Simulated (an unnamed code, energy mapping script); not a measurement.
**NiI2: J from the energies of magnetic orders**

Aim: the exchange couplings of NiI2 from the energies of a few collinear orders, and the ordering temperature that they give.

Method: r²SCAN; plane waves, collinear spin, no spin–orbit coupling, in the unnamed code.

The database entry behind the starting cell differs from later determinations by our own check (an axis about 0.9 % short against later determinations), so it need not match the best structure at ambient conditions.

**1. The starting structure**

The structure is trigonal, space group R-3m (No. 166). The conventional cell has a = 3.892 Å, b = 3.892 Å, c = 19.634 Å, α = 90.00°, β = 90.00°, γ = 120.00°. Nearest to Ni lie 6 I at 2.78 Å. I has 3 Ni at 2.78 Å nearest. Farther neighbours and most contacts between anions are not listed.

Structure file:

```cif
data_structure
_symmetry_space_group_name_H-M 'R-3m:H'
_symmetry_Int_Tables_number 166
_cell_length_a 3.8920
_cell_length_b 3.8920
_cell_length_c 19.6340
_cell_angle_alpha 90.000
_cell_angle_beta 90.000
_cell_angle_gamma 120.000
_cell_volume 257.56
loop_
_atom_site_label
_atom_site_type_symbol
_atom_site_symmetry_multiplicity
_atom_site_Wyckoff_symbol
_atom_site_fract_x
_atom_site_fract_y
_atom_site_fract_z
_atom_site_occupancy
Ni1 Ni 3 a 0.00000 0.00000 0.00000 1
I1 I 6 c 0.33333 0.66667 0.91667 1
```

The meta-GGA has less self-interaction than a GGA and tends to give larger moments than a GGA does.

**2. Parallel start in cell A (6 atoms)**

Each cell gets its own parallel run on the same mesh, so that most of the mesh error cancels in the differences.

Contents of input.yaml:

```yaml
crystal:
  lattice:
    - [-1.946, 3.370570872, 0.0]
    - [-5.838, -3.370570872, 0.0]
    - [1.946, 1.123523624, 6.544666667]
  atoms:
    - { symbol: Ni, position: [0.5, 0.5, 0.0], spin: 2.0 }
    - { symbol: Ni, position: [0.0, 0.0, 0.0], spin: 2.0 }
    - { symbol: I, position: [0.5, 0.75, 0.75] }
    - { symbol: I, position: [0.0, 0.25, 0.75] }
    - { symbol: I, position: [0.5, 0.25, 0.25] }
    - { symbol: I, position: [0.0, 0.75, 0.25] }
magnetization:
  spin_polarized: true
kpoints:
  mp_grid: { grid: [5, 3, 3] }
hamiltonian:
  xc: r2scan
scf:
  occupations: { method: fermi_dirac, width: 0.05 }
output:
  eigenvalues: true
```

On the command line:

```
dft run input.yaml --threads 4 --pin off --max-ram 8192MiB --backend cpu --events-out ev --progress --plain --runs-dir out
```

Numbers of over 12 decimals in the logs are rounded to 6 here.

What it wrote:

```text
Engine: dft, aarch64-unknown-linux-gnu
Pseudopotentials: kind: paw
Pseudopotential: Ni, paw, valence charge 18, recommended cutoff 500 eV (meta_gga), Ni.paw
Pseudopotential: I, paw, valence charge 17, recommended cutoff 500 eV (meta_gga), I.paw
Functional definition: r2SCAN
  parameter k0 = 0.174
  parameter k1 = 0.065
  parameter a1 = 4.9479
  exchange = r2scan_x(k0 = k0, k1 = k1, a1 = a1)
  correlation = r2scan_c
Crystal: 6 atoms, lattice volume = 171.709 Å³
Basis set: ecut = 500 eV, 4345 PW (Γ), exchange–correlation on 120×200×216 points (64 copies of the dense FFT grid, shifted against one another)
Bands: 65, of which v1, the nominal top of the filled ones, is band 52 counted from 1 (51 counted from 0)
Symmetry: 8 space group operations
Space group: R-3m (ITA 166), of the structure as read, at distance tolerance 5.6e-5 Å
Magnetic group: BNS 166.97 (UNI 1327), of the structure as read, at distance tolerance 5.6e-5 Å
k-points: 15 of 45
Non-local potential: Ni, projectors of the file, l = 0: 3, l = 1: 2, l = 2: 3, l = 3: 1
Non-local potential: I, projectors of the file, l = 0: 2, l = 1: 2, l = 2: 2, l = 3: 2
PAW form: soft (Blöchl's): semilocal exchange-correlation on the pseudo side does not see the compensation charge
PAW frozen core: Ni, regenerated for the run's functional (the file was generated under x = pbe(κ = 0.804, μ = 0.219515), c = pbe(β = 0.066725))
PAW frozen core: I, regenerated for the run's functional (the file was generated under x = pbe(κ = 0.804, μ = 0.219515), c = pbe(β = 0.066725))
PAW one-centre angular grid: Ni, 590 points (default); XC on 160 Gauss nodes
PAW one-centre angular grid: I, 590 points (default); XC on 160 Gauss nodes
Initial density: superposition of atomic densities (chi_scale 0.1, normalization cell, long waves kept (reshape's long-wave potential 0.11 eV rms))
Starting moments: Σ|m| = 4 μB on 2 of 6 sites
Initial wavefunctions: pseudopotential atomic-orbital guess
Functional: x = r2scan, c = r2scan; τ floored in thin density (d = 2e-4 eV/Å³)
SCF iter   1: F=—  HF=-41801.749675 eV  |F-HF|=—  |Δ(HF+E_count)|=         —  Δρ=1.06e-1 (↑2.45e-2 ↓1.06e-1)  dr2=3.25e1  dr2_τ=5.70e-2  dr2_m=2.89e0  M=3.332 μB ∫|m|=3.349 μB  β_m=1.00  ethr=3.10e-3  ⟨swp⟩=8.0  Hψ=8196  notcnv=0  defer=10
Mixer restart at iter 1: flushing history
preconditioner: auto → Kerker (q_TF=auto, 2.510 Å⁻¹)  [metal: Δε(μ)=0.021 eV  Ē_g=10.123 eV  σ=0.050 eV  W_gap=0.10  n_scr=52 (ndim 8)  ℏωp=19.6 eV  f_vac=0.045  D(μ)=4.72/eV (n_scr^D=30)]
spin=Collinear: Kerker preconditioning applied to the charge; magnetization (m = ρ↑ − ρ↓) channel mixes plain (no charge-response kernel on spin).
SCF iter   2: F=—  HF=-41802.871523 eV  |F-HF|=—  |Δ(HF+E_count)|=    1.12e0  Δρ=3.03e-2 (↑3.03e-2 ↓2.17e-2)  dr2=6.77e0  dr2_τ=2.26e-2  dr2_m=3.68e-1  M=3.962 μB ∫|m|=4.197 μB  β_m=0.88  ethr=3.10e-3  ⟨swp⟩=3.9  Hψ=4317  notcnv=0  defer=168  κ⁻¹=1.0e0(r=1)
preconditioner: auto → Resta (q_TF=auto, 2.510 Å⁻¹)  ε∞=4.8  [insulator: Δε(μ)=0.182 eV  Ē_g=10.102 eV  σ=0.050 eV  W_gap=0.72  n_scr=52 (ndim 8)  ℏωp=19.6 eV  f_vac=0.040  D(μ)=0.68/eV (n_scr^D=0)  ε∞_Penn≈4.8]
spin=Collinear: Resta preconditioning applied to the charge; magnetization (m = ρ↑ − ρ↓) channel mixes plain (no charge-response kernel on spin).
SCF iter   3: F=—  HF=-41804.069728 eV  |F-HF|=—  |Δ(HF+E_count)|=    1.20e0  Δρ=1.30e-2 (↑1.30e-2 ↓1.24e-2)  dr2=2.13e0  dr2_τ=4.07e-3  dr2_m=5.02e-3  M=3.996 μB ∫|m|=4.340 μB  β_m=1.00  ethr=3.10e-3  ⟨swp⟩=3.0  Hψ=3444  notcnv=0  defer=168  κ⁻¹=7.8e-2(r=2)
SCF iter   4: F=—  HF=-41804.268391 eV  |F-HF|=—  |Δ(HF+E_count)|=   1.99e-1  Δρ=6.79e-3 (↑6.79e-3 ↓4.77e-3)  dr2=2.12e-1  dr2_τ=8.82e-4  dr2_m=4.89e-3  M=3.999 μB ∫|m|=4.339 μB  β_m=1.00  ethr=2.04e-3  ⟨swp⟩=3.2  Hψ=2728  notcnv=0  defer=162  κ⁻¹=4.2e-3(r=3)
SCF iter   5: F=—  HF=-41804.322609 eV  |F-HF|=—  |Δ(HF+E_count)|=         —  Δρ=5.91e-3 (↑2.38e-3 ↓5.91e-3)  dr2=7.02e-2  dr2_τ=1.26e-4  dr2_m=6.55e-3  M=4.000 μB ∫|m|=4.254 μB  β_m=1.00  ethr=2.04e-4  ⟨swp⟩=3.3  Hψ=4195  notcnv=0  defer=164
Mixer restart at iter 5: flushing history
SCF iter   6: F=—  HF=-41804.385537 eV  |F-HF|=—  |Δ(HF+E_count)|=   6.29e-2  Δρ=4.37e-3 (↑2.50e-3 ↓4.37e-3)  dr2=6.04e-2  dr2_τ=1.52e-4  dr2_m=1.58e-3  M=4.000 μB ∫|m|=4.246 μB  β_m=1.00  ethr=6.75e-5  ⟨swp⟩=2.0  Hψ=2233  notcnv=0  defer=164  κ⁻¹=1.0e0(r=1)
SCF iter   7: F=—  HF=-41804.464019 eV  |F-HF|=—  |Δ(HF+E_count)|=   7.85e-2  Δρ=2.12e-3 (↑1.60e-3 ↓2.12e-3)  dr2=2.86e-2  dr2_τ=5.31e-5  dr2_m=1.35e-4  M=4.000 μB ∫|m|=4.233 μB  β_m=1.00  ethr=5.81e-5  ⟨swp⟩=2.1  Hψ=2662  notcnv=0  defer=164  κ⁻¹=1.3e-1(r=2)
SCF iter   8: F=—  HF=-41804.484327 eV  |F-HF|=—  |Δ(HF+E_count)|=   2.03e-2  Δρ=6.79e-4 (↑6.79e-4 ↓6.60e-4)  dr2=3.61e-3  dr2_τ=9.19e-6  dr2_m=7.97e-6  M=4.000 μB ∫|m|=4.229 μB  β_m=1.00  ethr=2.75e-5  ⟨swp⟩=2.4  Hψ=3446  notcnv=0  defer=164  κ⁻¹=1.0e-2(r=3)
SCF iter   9: F=—  HF=-41804.485460 eV  |F-HF|=—  |Δ(HF+E_count)|=   1.13e-3  Δρ=2.48e-4 (↑2.48e-4 ↓2.30e-4)  dr2=3.62e-4  dr2_τ=1.33e-6  dr2_m=1.48e-6  M=4.000 μB ∫|m|=4.235 μB  β_m=1.00  ethr=3.47e-6  ⟨swp⟩=2.0  Hψ=3731  notcnv=0  defer=159  κ⁻¹=8.1e-4(r=4)
SCF iter  10: F=—  HF=-41804.485753 eV  |F-HF|=—  |Δ(HF+E_count)|=   2.93e-4  Δρ=3.39e-4 (↑1.33e-4 ↓3.39e-4)  dr2=3.37e-4  dr2_τ=1.20e-6  dr2_m=2.46e-5  M=4.000 μB ∫|m|=4.233 μB  β_m=1.00  ethr=3.48e-7  ⟨swp⟩=2.0  Hψ=2365  notcnv=0  defer=159  κ⁻¹=4.1e-4(r=5)
SCF iter  11: F=—  HF=-41804.485646 eV  |F-HF|=—  |Δ(HF+E_count)|=   1.07e-4  Δρ=1.50e-4 (↑1.00e-4 ↓1.50e-4)  dr2=1.12e-4  dr2_τ=2.85e-7  dr2_m=2.36e-6  M=4.000 μB ∫|m|=4.233 μB  β_m=1.00  ethr=3.24e-7  ⟨swp⟩=2.0  Hψ=2550  notcnv=0  defer=159  κ⁻¹=4.0e-4(r=6)
SCF iter  12: F=—  HF=-41804.485809 eV  |F-HF|=—  |Δ(HF+E_count)|=   1.63e-4  Δρ=4.77e-5 (↑3.15e-5 ↓4.77e-5)  dr2=8.82e-6  dr2_τ=2.12e-8  dr2_m=4.19e-7  M=4.000 μB ∫|m|=4.233 μB  β_m=1.00  ethr=1.08e-7  ⟨swp⟩=2.0  Hψ=3510  notcnv=0  defer=159  κ⁻¹=4.8e-5(r=7)
SCF iter  13: F=—  HF=-41804.485812 eV  |F-HF|=—  |Δ(HF+E_count)|=   3.05e-6  Δρ=1.72e-5 (↑1.65e-5 ↓1.72e-5)  dr2=1.28e-6  dr2_τ=8.53e-9  dr2_m=5.98e-8  M=4.000 μB ∫|m|=4.234 μB  β_m=1.00  ethr=8.48e-9  ⟨swp⟩=2.0  Hψ=3150  notcnv=0  defer=159  κ⁻¹=1.2e-5(r=8)
SCF iter  14: F=—  HF=-41804.485813 eV  |F-HF|=—  |Δ(HF+E_count)|=   1.43e-6  Δρ=7.88e-6 (↑7.46e-6 ↓7.88e-6)  dr2=2.89e-7  dr2_τ=2.12e-9  dr2_m=7.67e-9  M=4.000 μB ∫|m|=4.234 μB  β_m=1.00  ethr=1.23e-9  ⟨swp⟩=2.5  Hψ=3557  notcnv=0  defer=159  κ⁻¹=2.9e-6(r=8)
SCF iter  15: F=—  HF=-41804.485814 eV  |F-HF|=—  |Δ(HF+E_count)|=   4.76e-7  Δρ=5.93e-6 (↑2.91e-6 ↓5.93e-6)  dr2=8.79e-8  dr2_τ=4.14e-10  dr2_m=1.34e-8  M=4.000 μB ∫|m|=4.234 μB  β_m=1.00  ethr=2.78e-10  ⟨swp⟩=2.0  Hψ=3450  notcnv=0  defer=159  κ⁻¹=1.2e-6(r=8)
SCF iter  16: F=-41804.485814 eV  HF=-41804.485814 eV  |F-HF|=3.14e-9  |Δ(HF+E_count)|=   1.60e-8  Δρ=4.21e-6 (↑1.73e-6 ↓4.21e-6)  dr2=4.07e-8  dr2_τ=1.68e-10  dr2_m=5.25e-9  M=4.000 μB ∫|m|=4.234 μB  ethr=8.45e-11  ⟨swp⟩=10.7  Hψ=9526  notcnv=0
SCF 1 converged in 16 iterations: F = -41804.485814 eV  dr2 = 4.07e-8
  greatest PAW one-centre occupation: 1.003 electrons in one spin orbital (limit 2), on the Ni atom at site 1 (counted from 0), in its partial waves of l = 1
this state was not tested for a lower state beside it, because the mixer in use, unlike msr1, does not test its closes by its own steps (another_mixer; see scf.mixing.algorithm and scf.lower_state_search)
SCF converged after 16 iterations
Magnetization: 3.9999 μB (54.0000 up, 50.0000 down)
Absolute magnetization: 4.2357 μB (∫|ρ↑−ρ↓|, with the PAW one-centre terms)
Spin contamination: 0.0130 ħ² per cell (⟨S²⟩ above its minimum at these occupations)
Per-site moments (μB) at R_I (Å): [(1.437776, 1.146591), (1.437776, 1.146591), (0.193271, 1.146591), (0.193271, 1.146591), (0.193271, 1.146591), (0.193271, 1.146591)]
Free energy (F): -41804.485814 eV
Harris-Foulkes:  -41804.485814 eV  (|F-HF|=3.14e-9)
Internal energy: -41804.485783 eV  (E = F + TS)
E sigma→0 (E₀):  -41804.485798 eV
Entropy (-TS):   -0.000031 eV (-0.005 meV/atom)
Fermi energy:    8.465074 eV
--- Per-component energies (eV) ---
  E_band       = -2412.011413
  E_kinetic    = 1308.840012
  E_local      = -18027.832392  (includes V_loc(G=0)·N_el)
  E_nonlocal   = 934.620547
  E_hartree    = 8477.170204
  E_xc         = -635.344358
  E_vxc        = -781.520659  (∫ρ·V_xc dr)
  E_paw        = -22654.284086  (= ΣΔE_a)
  E_vpaw       = -2848.152616  (= ΣTr[D̂ρ^β])
  E_aug_tail   = 0.000348  (compensation charges beyond the density's cutoff)
  E_vtau       = 47.674495  (kinetic-family band-sum trace: ∫τ·v_τ [+ j·A + Jᵃ·Aᵃ] dr)
  E_ewald      = -11207.348133
  E_core_change = -0.307925  (= ΣΔE_core)
  E_smearing   = -0.000031  (= −TS)
  E_closure    = -0.000000  (closes the sum)
  Σ components = -41804.485814   (vs F -41804.485814, Δ=0.00e0)
--- Band table (eV; the first three rows and the last of 30) ---
  k-point 0 ↑: bands = [... 48 lower, 7.5629, 7.5639, 7.7787, 7.7972, 7.9033, 7.9045, 10.6491, 12.3642, ... 9 higher]
  k-point 1 ↑: bands = [... 48 lower, 6.9932, 7.3959, 7.3968, 7.4883, 8.0563, 8.0575, 11.4502, 13.4083, ... 9 higher]
  k-point 2 ↑: bands = [... 48 lower, 6.6580, 7.1390, 7.6346, 7.7238, 7.8032, 7.8364, 11.6018, 12.9472, ... 9 higher]
  k-point 14 ↓: bands = [... 48 lower, 6.6910, 6.8416, 9.3036, 9.5051, 9.5574, 9.6967, 11.4823, 11.5516, ... 9 higher]
```

The job ended after 18 s (4 threads of Arm Neoverse V2, shared host; peak memory 1.2 GiB; 67 s of CPU time).

In the SCF lines HF is the Harris–Foulkes energy and dr2 the Hartree energy of the density residual, in eV; the loop may stop once dr2 is under the threshold and the program's other checks hold. Hψ counts applications of the Hamiltonian.

Spin moment in the sphere by atom:

```tsv
atom	spin moment in the sphere (μB)
Ni1	1.44
Ni2	1.44
I3	0.19
I4	0.19
I5	0.19
I6	0.19
```

The run ends ferromagnetic.

**3. Order 2: compensated +−, cell A of 6 atoms**

This order reverses 4 of the 6 neighbours at 3.89 Å, counted for an average magnetic atom.

Changes to input.yaml since step 2:

```diff
@@ -7,3 +7,3 @@
     - { symbol: Ni, position: [0.5, 0.5, 0.0], spin: 2.0 }
-    - { symbol: Ni, position: [0.0, 0.0, 0.0], spin: 2.0 }
+    - { symbol: Ni, position: [0.0, 0.0, 0.0], spin: -2.0 }
     - { symbol: I, position: [0.5, 0.75, 0.75] }
```

What it wrote:

```text
[...]
Crystal: 6 atoms, lattice volume = 171.709 Å³
Basis set: ecut = 500 eV, 4345 PW (Γ), exchange–correlation on 120×200×216 points (64 copies of the dense FFT grid, shifted against one another)
Bands: 65, of which v1, the nominal top of the filled ones, is band 52 counted from 1 (51 counted from 0)
Symmetry: 4 space group operations
[...]
k-points: 15 of 45
[...]
Starting moments: Σ|m| = 4 μB on 2 of 6 sites
Starting magnetic order: antiferromagnet; a translation exchanges its spin sublattices: spin-degenerate at every k-point
[...]
SCF iter   1: F=—  HF=-41801.705591 eV  |F-HF|=—  |Δ(HF+E_count)|=         —  Δρ=7.76e-2 (↑7.76e-2 ↓7.76e-2)  dr2=3.29e1  dr2_τ=5.72e-2  dr2_m=2.95e0  M=0.000 μB ∫|m|=2.735 μB  β_m=0.30  ethr=3.10e-3  ⟨swp⟩=7.4  Hψ=3987  notcnv=0  defer=15
[...]
SCF iter  17: F=-41804.447063 eV  HF=-41804.447063 eV  |F-HF|=1.41e-8  |Δ(HF+E_count)|=   6.04e-8  Δρ=3.77e-6 (↑3.77e-6 ↓3.77e-6)  dr2=6.94e-8  dr2_τ=3.30e-10  dr2_m=7.66e-9  M=0.000 μB ∫|m|=3.761 μB  ethr=9.62e-11  ⟨swp⟩=11.6  Hψ=4702  notcnv=0
SCF 1 converged in 17 iterations: F = -41804.447063 eV  dr2 = 6.94e-8
[...]
SCF converged after 17 iterations
Magnetization: 0.0000 μB (52.0000 up, 52.0000 down)
Absolute magnetization: 3.7582 μB (∫|ρ↑−ρ↓|, with the PAW one-centre terms)
[...]
Per-site moments (μB) at R_I (Å): [(1.444139, 1.146591), (-1.444139, 1.146591), (-0.064910, 1.146591), (0.064910, 1.146591), (-0.064910, 1.146591), (0.064910, 1.146591)]
Free energy (F): -41804.447063 eV
[...]
Internal energy: -41804.447050 eV  (E = F + TS)
E sigma→0 (E₀):  -41804.447056 eV
Entropy (-TS):   -0.000014 eV (-0.002 meV/atom)
Fermi energy:    8.423278 eV
[...]
--- Band table (eV; the first three rows and the last of 30) ---
  k-point 0 ↑: bands = [... 48 lower, 7.6927, 7.6959, 7.9337, 7.9435, 9.5517, 9.6138, 10.7716, 12.5024, ... 9 higher]
  k-point 1 ↑: bands = [... 48 lower, 7.5119, 7.5285, 7.6996, 7.8706, 9.4977, 9.5099, 11.5897, 13.5653, ... 9 higher]
  k-point 2 ↑: bands = [... 48 lower, 7.0833, 7.3611, 7.7670, 7.9067, 9.4344, 9.4832, 11.7180, 13.0968, ... 9 higher]
  k-point 14 ↓: bands = [... 48 lower, 6.4270, 6.5998, 7.5463, 7.7498, 9.3765, 9.5746, 11.2783, 11.4740, ... 9 higher]
```

The job ended after 14 s (4 threads; peak memory 1.2 GiB).

Spin moment in the sphere by atom:

```tsv
atom	spin moment in the sphere (μB)
Ni1	1.44
Ni2	-1.44
I3	-0.06
I4	0.06
I5	-0.06
I6	0.06
```

The run ends antiferromagnetic, 19.37 meV a magnetic atom above the parallel order of its cell.

**4. From energies to couplings**

Each energy difference is a sum of couplings weighted by the pairs that the order reverses. A few near shells are fitted to the differences by least squares. Energies are those extrapolated to zero occupation width, not the free energies F.

The orders that converged (zero: parallel moments in the same cell):

```tsv
order	atoms	energy (meV a magnetic atom)	moments (μB)	moments kept as typed	opposed neighbours at 3.89 Å
parallel	6	0.00	1.44	yes	0
compensated +−	6	19.37	1.44	yes	4
```

The Heisenberg fit (each pair counts twice, positive J is ferromagnetic):

```tsv
pair	distance (Å)	neighbours	J (meV)
Ni–Ni	3.89	6	2.42
```

These orders cannot tell some unfitted shells from fitted ones: the value at 3.89 Å holds J(3.89) + J(6.74); other unfitted shells add to the values wholly or in part. No temperature is drawn.

Limits of this fit: one energy difference fixes this value, which holds the part of every shell that the order reverses.

**5. Comparison**

The first set of orders, under PBE+U (6 eV), took 73 s of CPU time summed over its finished orders (seed run apart), these 2 min.

```tsv
quantity	this set	first set
J at 3.89 Å, meV	2.42	0.901
```

The coupling that led in the first set goes from 0.901 to 2.42 meV.

**6. Summary of results**

| Item | Value |
| --- | --- |
| lowest order tried | parallel |
| largest fitted value (a combination of shells), Ni–Ni at 3.89 Å | 2.42 meV |

In words: Of the orders tried, NiI2 prefers parallel moments under r²SCAN. How the layers stack magnetically is not fixed by these couplings. Orders that were not tried, spirals among them, may lie lower. The coupling at 3.89 Å is 2.7 times that of the first set, at 1.6 times the CPU time. The largest fitted value is 2.4 meV, at 3.89 Å. It is a combination of shells that these orders cannot split, so neither its size nor its sign can be laid on that pair alone. The orders also reverse pairs at 6.74 and 6.92 Å, which are not fitted, so the fitted values hold their part too. No fitted order reverses the pairs at 7.78 and 7.94 Å, so their coupling is unknown and is set to zero in the model. 1 energy difference fixes 1 coupling with none to spare, so the fit tests nothing. In the fitted orders moments change by up to 0.44 % against the parallel run of the same cell, so their size stays put. With a near shell that the orders cannot separate, no temperature is given.

[Logs and program files are shortened in this print: banners, set-up blocks, solver, clock and traceback lines can be left out without a mark of their own.]

[Logs are printed without paths, hosts, clocks, repeated set-up lines and the standing remarks that a program may print on its own settings, such as how far it seeks lower states.]

[Hosts, paths, dates, database ids (printed as entryN), source tags and the programs' standing remarks are cut or masked in the printed files.]

[Where a cell is said to come from a database of computed structures, the database is the Materials Project.]
